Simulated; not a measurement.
# Preparing ZnO (P6_3mc) as a host crystal, part 4 of 5

Aim: the runs on the perfect crystal ZnO (P6_3mc) that a defect calculation needs first.

Plane-wave PAW DFT, HSE06; relaxation of the host's cell and atoms (the session's first sound run).

So far. Step 3 (Dielectric tensors of the host): The principal values of the electronic dielectric tensor are 5.35, 5.35 and 5.38. The principal values of the static dielectric tensor are 10.39, 10.39 and 11.40.

### Step 5. Defect free supercell relaxed from displaced atoms

This step: plane-wave PAW DFT, PBEsol; relaxation of the defect-free supercell from random displacements, a test of the host's stability.

Input file pristine.rattled/input.yaml:

```yaml
crystal:
  lattice:
    - [-9.7501266201, 5.6292382288, 10.4437671849]
    - [9.7501266201, -5.6292382288, 10.4437671849]
    - [3.2500422067, 5.6292382288, -10.4437671849]
  atoms:
    - { symbol: Zn, position: [0.2083065124, 0.0416398456, 0.0] }
    - { symbol: Zn, position: [0.2083065124, 0.2916398456, 0.25] }
    - { symbol: Zn, position: [0.4583065124, 0.0416398456, 0.25] }
    - { symbol: Zn, position: [0.4583065124, 0.2916398456, 0.0] }
    - { symbol: Zn, position: [0.1666398456, 0.0833065124, 0.25] }
    - { symbol: Zn, position: [0.1666398456, 0.3333065123, 0.0] }
    - { symbol: Zn, position: [0.4166398456, 0.0833065124, 0.0] }
    - { symbol: Zn, position: [0.4166398456, 0.3333065123, 0.25] }
    - { symbol: O, position: [0.0534376544, 0.1367709876, 0.25] }
    - { symbol: O, position: [0.0534376544, 0.3867709876, 0.0] }
    - { symbol: O, position: [0.3034376543, 0.1367709876, 0.0] }
    - { symbol: O, position: [0.3034376543, 0.3867709876, 0.25] }
    - { symbol: O, position: [0.0117709876, 0.1784376544, 0.0] }
    - { symbol: O, position: [0.0117709876, 0.4284376543, 0.25] }
    - { symbol: O, position: [0.2617709876, 0.1784376544, 0.25] }
    - { symbol: O, position: [0.2617709876, 0.4284376543, 0.0] }
    - { symbol: Zn, position: [0.2083065124, 0.0416398456, 0.5] }
    - { symbol: Zn, position: [0.2083065124, 0.2916398456, 0.75] }
    - { symbol: Zn, position: [0.4583065124, 0.0416398456, 0.75] }
    - { symbol: Zn, position: [0.4583065124, 0.2916398456, 0.5] }
    - { symbol: Zn, position: [0.1666398456, 0.0833065124, 0.75] }
    - { symbol: Zn, position: [0.1666398456, 0.3333065123, 0.5] }
    - { symbol: Zn, position: [0.4166398456, 0.0833065124, 0.5] }
    - { symbol: Zn, position: [0.4166398456, 0.3333065123, 0.75] }
    - { symbol: O, position: [0.0534376544, 0.1367709876, 0.75] }
    - { symbol: O, position: [0.0534376544, 0.3867709876, 0.5] }
    - { symbol: O, position: [0.3034376543, 0.1367709876, 0.5] }
    - { symbol: O, position: [0.3034376543, 0.3867709876, 0.75] }
    - { symbol: O, position: [0.0117709876, 0.1784376544, 0.5] }
    - { symbol: O, position: [0.0117709876, 0.4284376543, 0.75] }
[... 92 atom lines left out ...]
    - { symbol: O, position: [0.8034376543, 0.6367709877, 0.5] }
    - { symbol: O, position: [0.8034376543, 0.8867709876, 0.75] }
    - { symbol: O, position: [0.5117709876, 0.6784376544, 0.5] }
    - { symbol: O, position: [0.5117709876, 0.9284376544, 0.75] }
    - { symbol: O, position: [0.7617709877, 0.6784376544, 0.75] }
    - { symbol: O, position: [0.7617709877, 0.9284376544, 0.5] }
basis:
  ecutwfc: 420
  xc_grid: 2
hamiltonian:
  xc: pbesol
kpoints:
  mp_grid: { grid: [1, 1, 1] }
scf:
  occupations: { method: fermi_dirac, width: 0.01 }
  max_iter: 100
  lower_state_search: "off"
output:
  forces: true
relax:
  f_tol: 0.015
  max_steps: 120
  random_displacement: { amplitude: 0.06, seed: 61 }
checkpoint:
  write: "../pristine.rattled.run"
  compress: false
  write_wavefunctions: false
  write_every: 100000
```

Command:

```sh
$ dft run input.yaml --threads 10 --pin off --max-ram 65945MiB --backend cuda --events-out ev --progress --plain --runs-dir out
```

Numbers of over 12 decimals in the logs are rounded to 6 here.

What it wrote:

```text
[...]
GPU FFT provider: cuFFT
GPU libraries: cuBLAS 13.8.2, cuFFT 12.4.0, cuSOLVER 12.3.4
Crystal: 128 atoms, lattice volume = 1528.572 Å³
Basis set: ecut = 420 eV, 29931 PW (Γ), exchange–correlation on 216×216×180 points (8 copies of the dense FFT grid, shifted against one another)
Bands: 704, of which v1, the nominal top of the filled ones, is band 576 counted from 1 (575 counted from 0)
Symmetry: 1 space group operations
k-points: 1
[...]
GPU buffer pool allocated for 1049760 grid points (all kernels)
[...]
SCF iter   1: F=—  HF=-245893.200441 eV  |F-HF|=—  |Δ(HF+E_count)|=         —  Δρ=1.45e-2  dr2=2.53e0  ethr=1.77e-3  ⟨swp⟩=6.0  Hψ=2581  notcnv=0
[...]
SCF iter   7: F=-245892.563268 eV  HF=-245892.563267 eV  |F-HF|=1.25e-6  |Δ(HF+E_count)|=   6.99e-6  Δρ=1.50e-5  dr2=2.73e-6  ethr=4.88e-10  ⟨swp⟩=3.0  Hψ=2698  notcnv=0
SCF 1 converged in 7 iterations: F = -245892.563268 eV  dr2 = 2.73e-6
[...]
relax step   1: F+E_penalty+E_count = -245892.56326839 eV  Δ(F+E_penalty+E_count) = +0.000e0 eV  max|allowed force component| = 1.250e0 eV/Å  Δτ_max = 0.0000 Å  (7 SCF iters, dr2 threshold 5.63e-6 eV, accepted)
[...]
relax step   2: F+E_penalty+E_count = -245893.92766378 eV  Δ(F+E_penalty+E_count) = -1.364e0 eV  max|allowed force component| = 8.156e-1 eV/Å  Δτ_max = 0.0384 Å  (6 SCF iters, dr2 threshold 9.76e-5 eV, accepted)
relax step   3: F+E_penalty+E_count = -245894.97366425 eV  Δ(F+E_penalty+E_count) = -1.046e0 eV  max|allowed force component| = 2.226e-2 eV/Å  Δτ_max = 0.0591 Å  (7 SCF iters, dr2 threshold 4.16e-5 eV, accepted)
relax step   4: F+E_penalty+E_count = -245894.97367139 eV  Δ(F+E_penalty+E_count) = -7.146e-6 eV  max|allowed force component| = 2.203e-2 eV/Å  Δτ_max = 0.0000 Å  (4 SCF iters, accepted)
relax step   5: F+E_penalty+E_count = -245894.97393126 eV  Δ(F+E_penalty+E_count) = -2.599e-4 eV  max|allowed force component| = 2.005e-2 eV/Å  Δτ_max = 0.0030 Å  (6 SCF iters, accepted)
relax step   6: F+E_penalty+E_count = -245894.97504332 eV  Δ(F+E_penalty+E_count) = -1.112e-3 eV  max|allowed force component| = 3.942e-3 eV/Å  Δτ_max = 0.0076 Å  (6 SCF iters, dr2 threshold 3.33e-7 eV, accepted)
[...]
SCF iter   2: F=-245894.975044 eV  HF=-245894.975044 eV  |F-HF|=3.00e-8  |Δ(HF+E_count)|=   4.75e-6  Δρ=1.71e-6  dr2=5.14e-8  ethr=8.68e-12  ⟨swp⟩=3.0  Hψ=2607  notcnv=0
SCF 7 converged in 2 iterations: F = -245894.975044 eV  dr2 = 5.14e-8
relax step   7: F+E_penalty+E_count = -245894.97504351 eV  Δ(F+E_penalty+E_count) = -1.854e-7 eV  max|allowed force component| = 3.941e-3 eV/Å  Δτ_max = 0.0000 Å  (2 SCF iters, accepted)
SCF converged after 2 iterations
Free energy (F): -245894.975044 eV
[...]
Internal energy: -245894.975044 eV  (E = F + TS)
E sigma→0 (E₀):  -245894.975044 eV
Fermi energy:    7.375966 eV
[...]
--- Forces (eV/Å), atoms counted from 1 ---
  atom   1  Zn     0.00040301     0.00103099    -0.00161130
  atom   2  Zn    -0.00165387     0.00006506    -0.00002531
  atom   3  Zn     0.00120181    -0.00110964    -0.00181387
  atom   4  Zn    -0.00038619     0.00148881     0.00034929
  atom   5  Zn     0.00070341     0.00145482    -0.00064412
  atom   6  Zn     0.00083906     0.00115868    -0.00087681
  atom   7  Zn     0.00128923    -0.00081177    -0.00157935
  atom   8  Zn     0.00118050    -0.00003314    -0.00114997
  atom   9  O     -0.00213815    -0.00083739     0.00066339
  atom  10  O     -0.00165716     0.00159863    -0.00040934
  atom  11  O     -0.00394073    -0.00093914     0.00134456
  atom  12  O     -0.00161221     0.00193919     0.00139353
  atom  13  O      0.00152390    -0.00020824     0.00110798
  atom  14  O      0.00295291     0.00132183    -0.00056846
  atom  15  O      0.00057425     0.00009971     0.00142436
  atom  16  O      0.00171613    -0.00152247     0.00095867
  atom  17  Zn    -0.00101667     0.00157796     0.00142252
  atom  18  Zn    -0.00107737     0.00036674     0.00069677
  atom  19  Zn    -0.00000893     0.00128131     0.00161101
  atom  20  Zn    -0.00139302    -0.00162114    -0.00024777
  atom  21  Zn     0.00170878     0.00166085    -0.00122549
  atom  22  Zn    -0.00063684    -0.00034860     0.00112036
  atom  23  Zn     0.00080858     0.00019470     0.00007436
  atom  24  Zn    -0.00075774    -0.00024064     0.00074369
  atom  25  O     -0.00224746     0.00106256     0.00073051
  atom  26  O     -0.00115658     0.00089493    -0.00078189
  atom  27  O     -0.00202321    -0.00204894    -0.00008710
  atom  28  O     -0.00030539     0.00206126    -0.00107144
  atom  29  O      0.00048009    -0.00149784    -0.00007570
  atom  30  O      0.00095222    -0.00035939    -0.00060238
  atom  31  O      0.00122617    -0.00211876    -0.00015267
  atom  32  O      0.00271248     0.00042913    -0.00015775
  atom  33  Zn    -0.00001290     0.00022026    -0.00183406
  atom  34  Zn     0.00008394     0.00081774    -0.00002323
  atom  35  Zn    -0.00060260     0.00085824    -0.00169678
  atom  36  Zn     0.00036250    -0.00081786    -0.00052225
  atom  37  Zn    -0.00031167     0.00006620    -0.00064506
  atom  38  Zn     0.00195716     0.00036835     0.00033167
  atom  39  Zn    -0.00010470     0.00002978     0.00066683
  atom  40  Zn     0.00161381     0.00019179    -0.00046616
[...]
atom 117  Zn    -0.00134206    -0.00086773     0.00105238
  atom 118  Zn     0.00085789     0.00124409    -0.00097030
  atom 119  Zn     0.00037557    -0.00033384    -0.00074739
  atom 120  Zn     0.00065667     0.00114570    -0.00157667
  atom 121  O      0.00033623     0.00104940    -0.00174241
  atom 122  O     -0.00118355    -0.00095883     0.00227908
  atom 123  O     -0.00278149     0.00124762     0.00215979
  atom 124  O     -0.00204515     0.00104599     0.00152723
  atom 125  O      0.00232291    -0.00175095     0.00177028
  atom 126  O      0.00031752     0.00015925     0.00038011
  atom 127  O      0.00255646    -0.00379633    -0.00082105
  atom 128  O      0.00120334     0.00063869     0.00162723
  max |Σ_I F_I| component: 1.57e-5 eV/Å
--- Relaxed structure (7 steps of the walk, 7 accepted, 0 SCFs on fresh bases) ---
  F+E_penalty+E_count = -245894.97504351 eV   max|allowed force component| = 3.941e-3 eV/Å
  atoms:
    - { symbol: Zn, position: [0.208578, 0.041611, 0.000425] }
    - { symbol: Zn, position: [0.208554, 0.291599, 0.250419] }
    - { symbol: Zn, position: [0.458595, 0.041588, 0.250425] }
    - { symbol: Zn, position: [0.458624, 0.291631, 0.000517] }
    - { symbol: Zn, position: [0.167144, 0.083124, 0.250523] }
    - { symbol: Zn, position: [0.167080, 0.333076, 0.000413] }
    - { symbol: Zn, position: [0.417152, 0.083108, 0.000502] }
    - { symbol: Zn, position: [0.417102, 0.333105, 0.250467] }
    - { symbol: O, position: [0.053851, 0.136470, 0.250514] }
    - { symbol: O, position: [0.053799, 0.386431, 0.000413] }
    - { symbol: O, position: [0.303863, 0.136472, 0.000518] }
    - { symbol: O, position: [0.303787, 0.386431, 0.250422] }
    - { symbol: O, position: [0.011898, 0.178283, 0.000374] }
    - { symbol: O, position: [0.011910, 0.428280, 0.250366] }
    - { symbol: O, position: [0.261911, 0.178317, 0.250425] }
    - { symbol: O, position: [0.261971, 0.428336, 0.000501] }
    - { symbol: Zn, position: [0.208664, 0.041639, 0.500558] }
    - { symbol: Zn, position: [0.208620, 0.291633, 0.750511] }
    - { symbol: Zn, position: [0.458632, 0.041610, 0.750500] }
    - { symbol: Zn, position: [0.458577, 0.291598, 0.500429] }
    - { symbol: Zn, position: [0.167137, 0.083098, 0.750474] }
    - { symbol: Zn, position: [0.167099, 0.333110, 0.500470] }
    - { symbol: Zn, position: [0.417151, 0.083111, 0.500510] }
    - { symbol: Zn, position: [0.417132, 0.333125, 0.750511] }
    - { symbol: O, position: [0.053829, 0.136431, 0.750448] }
    - { symbol: O, position: [0.053831, 0.386474, 0.500480] }
    - { symbol: O, position: [0.303896, 0.136489, 0.500564] }
    - { symbol: O, position: [0.303819, 0.386443, 0.750438] }
    - { symbol: O, position: [0.011981, 0.178362, 0.500530] }
    - { symbol: O, position: [0.011964, 0.428341, 0.750480] }
    - { symbol: O, position: [0.261995, 0.178365, 0.750537] }
    - { symbol: O, position: [0.261933, 0.428314, 0.500429] }
    - { symbol: Zn, position: [0.208616, 0.541612, 0.000462] }
    - { symbol: Zn, position: [0.208650, 0.791611, 0.250509] }
    - { symbol: Zn, position: [0.458616, 0.541615, 0.250491] }
    - { symbol: Zn, position: [0.458600, 0.791575, 0.000424] }
    - { symbol: Zn, position: [0.167116, 0.583083, 0.250451] }
    - { symbol: Zn, position: [0.167137, 0.833115, 0.000497] }
    - { symbol: Zn, position: [0.417095, 0.583086, 0.000431] }
    - { symbol: Zn, position: [0.417135, 0.833098, 0.250493] }
    - { symbol: O, position: [0.053857, 0.636458, 0.250498] }
    - { symbol: O, position: [0.053868, 0.886490, 0.000528] }
    - { symbol: O, position: [0.303832, 0.636459, 0.000466] }
    - { symbol: O, position: [0.303860, 0.886470, 0.250507] }
    - { symbol: O, position: [0.012019, 0.678344, 0.000533] }
    - { symbol: O, position: [0.012046, 0.928376, 0.250588] }
    - { symbol: O, position: [0.261985, 0.678309, 0.250483] }
    - { symbol: O, position: [0.261928, 0.928326, 0.000429] }
    - { symbol: Zn, position: [0.208568, 0.541588, 0.500410] }
    - { symbol: Zn, position: [0.208592, 0.791586, 0.750435] }
    - { symbol: Zn, position: [0.458597, 0.541601, 0.750441] }
    - { symbol: Zn, position: [0.458632, 0.791599, 0.500502] }
    - { symbol: Zn, position: [0.167111, 0.583117, 0.750481] }
    - { symbol: Zn, position: [0.167184, 0.833107, 0.500545] }
    - { symbol: Zn, position: [0.417136, 0.583095, 0.500486] }
    - { symbol: Zn, position: [0.417169, 0.833087, 0.750514] }
    - { symbol: O, position: [0.053827, 0.636478, 0.750480] }
    - { symbol: O, position: [0.053923, 0.886462, 0.500561] }
    - { symbol: O, position: [0.303831, 0.636426, 0.500445] }
    - { symbol: O, position: [0.303900, 0.886454, 0.750545] }
    - { symbol: O, position: [0.011936, 0.678293, 0.500416] }
    - { symbol: O, position: [0.011918, 0.928308, 0.750403] }
    - { symbol: O, position: [0.261938, 0.678305, 0.750422] }
    - { symbol: O, position: [0.262011, 0.928336, 0.500522] }
    - { symbol: Zn, position: [0.708637, 0.041621, 0.000501] }
    - { symbol: Zn, position: [0.708617, 0.291617, 0.250490] }
    - { symbol: Zn, position: [0.958655, 0.041640, 0.250556] }
    - { symbol: Zn, position: [0.958547, 0.291568, 0.000376] }
    - { symbol: Zn, position: [0.667124, 0.083053, 0.250436] }
    - { symbol: Zn, position: [0.667123, 0.333103, 0.000476] }
    - { symbol: Zn, position: [0.917128, 0.083104, 0.000477] }
    - { symbol: Zn, position: [0.917114, 0.333135, 0.250498] }
    - { symbol: O, position: [0.553860, 0.136430, 0.250479] }
    - { symbol: O, position: [0.553849, 0.386463, 0.000497] }
    - { symbol: O, position: [0.803866, 0.136492, 0.000526] }
    - { symbol: O, position: [0.803823, 0.386484, 0.250495] }
    - { symbol: O, position: [0.511968, 0.178333, 0.000485] }
    - { symbol: O, position: [0.511977, 0.428338, 0.250523] }
    - { symbol: O, position: [0.761963, 0.178330, 0.250475] }
    - { symbol: O, position: [0.761927, 0.428294, 0.000400] }
[...]
- { symbol: Zn, position: [0.667106, 0.583099, 0.250457] }
    - { symbol: Zn, position: [0.667188, 0.833091, 0.000520] }
    - { symbol: Zn, position: [0.917141, 0.583105, 0.000507] }
    - { symbol: Zn, position: [0.917195, 0.833107, 0.250548] }
[...]
- { symbol: O, position: [0.511962, 0.678300, 0.000427] }
    - { symbol: O, position: [0.511912, 0.928282, 0.250389] }
    - { symbol: O, position: [0.761958, 0.678295, 0.250432] }
    - { symbol: O, position: [0.762014, 0.928358, 0.000538] }
    - { symbol: Zn, position: [0.708636, 0.541635, 0.500513] }
    - { symbol: Zn, position: [0.708668, 0.791624, 0.750545] }
    - { symbol: Zn, position: [0.958618, 0.541626, 0.750485] }
    - { symbol: Zn, position: [0.958598, 0.791584, 0.500433] }
    - { symbol: Zn, position: [0.667150, 0.583096, 0.750497] }
    - { symbol: Zn, position: [0.667093, 0.833052, 0.500415] }
    - { symbol: Zn, position: [0.917108, 0.583128, 0.500486] }
    - { symbol: Zn, position: [0.917137, 0.833130, 0.750502] }
    - { symbol: O, position: [0.553869, 0.636441, 0.750468] }
    - { symbol: O, position: [0.553842, 0.886426, 0.500487] }
    - { symbol: O, position: [0.803818, 0.636476, 0.500489] }
    - { symbol: O, position: [0.803823, 0.886450, 0.750468] }
    - { symbol: O, position: [0.512009, 0.678326, 0.500536] }
    - { symbol: O, position: [0.511979, 0.928329, 0.750499] }
    - { symbol: O, position: [0.762055, 0.678360, 0.750585] }
    - { symbol: O, position: [0.761889, 0.928255, 0.500355] }
```

Run time: 7.3 s. Hardware: 1 × NVIDIA H100 80GB HBM3 with 10 threads of AMD EPYC 7R13 (Zen 3), shared host; peak memory 1.3 GiB; 22 s of CPU time.

Step by step:

```csv
step,energy less that of the first step (eV),largest force component (eV/Å)
1,0.0000,1.2495
2,-1.3644,0.8156
3,-2.4104,0.0223
4,-2.4104,0.0220
5,-2.4107,0.0200
6,-2.4118,0.0039
7,-2.4118,0.0039
```

The relaxation ends 19 meV an atom lower than the displaced start, with a largest force component of 0.0039 eV/Å.

[end of part 4 of 5]

[Logs are printed without paths, hosts, clocks, repeated set-up lines and the standing remarks that a program may print on its own settings, such as how far it seeks lower states.]

[Hosts, paths, dates, database ids (printed as entryN), source tags and the programs' standing remarks are cut or masked in the printed files.]

[Runs of the host that timed out are not shown.]

[For some hosts the program warned that the k-mesh of the response run may be too coarse for force constants and the static dielectric constant; such warnings are not always shown.]

[The program warned that the k-mesh of a response run behind this text may be too coarse: force constants, and the static dielectric constant and all else formed from them, are not shown converged.]
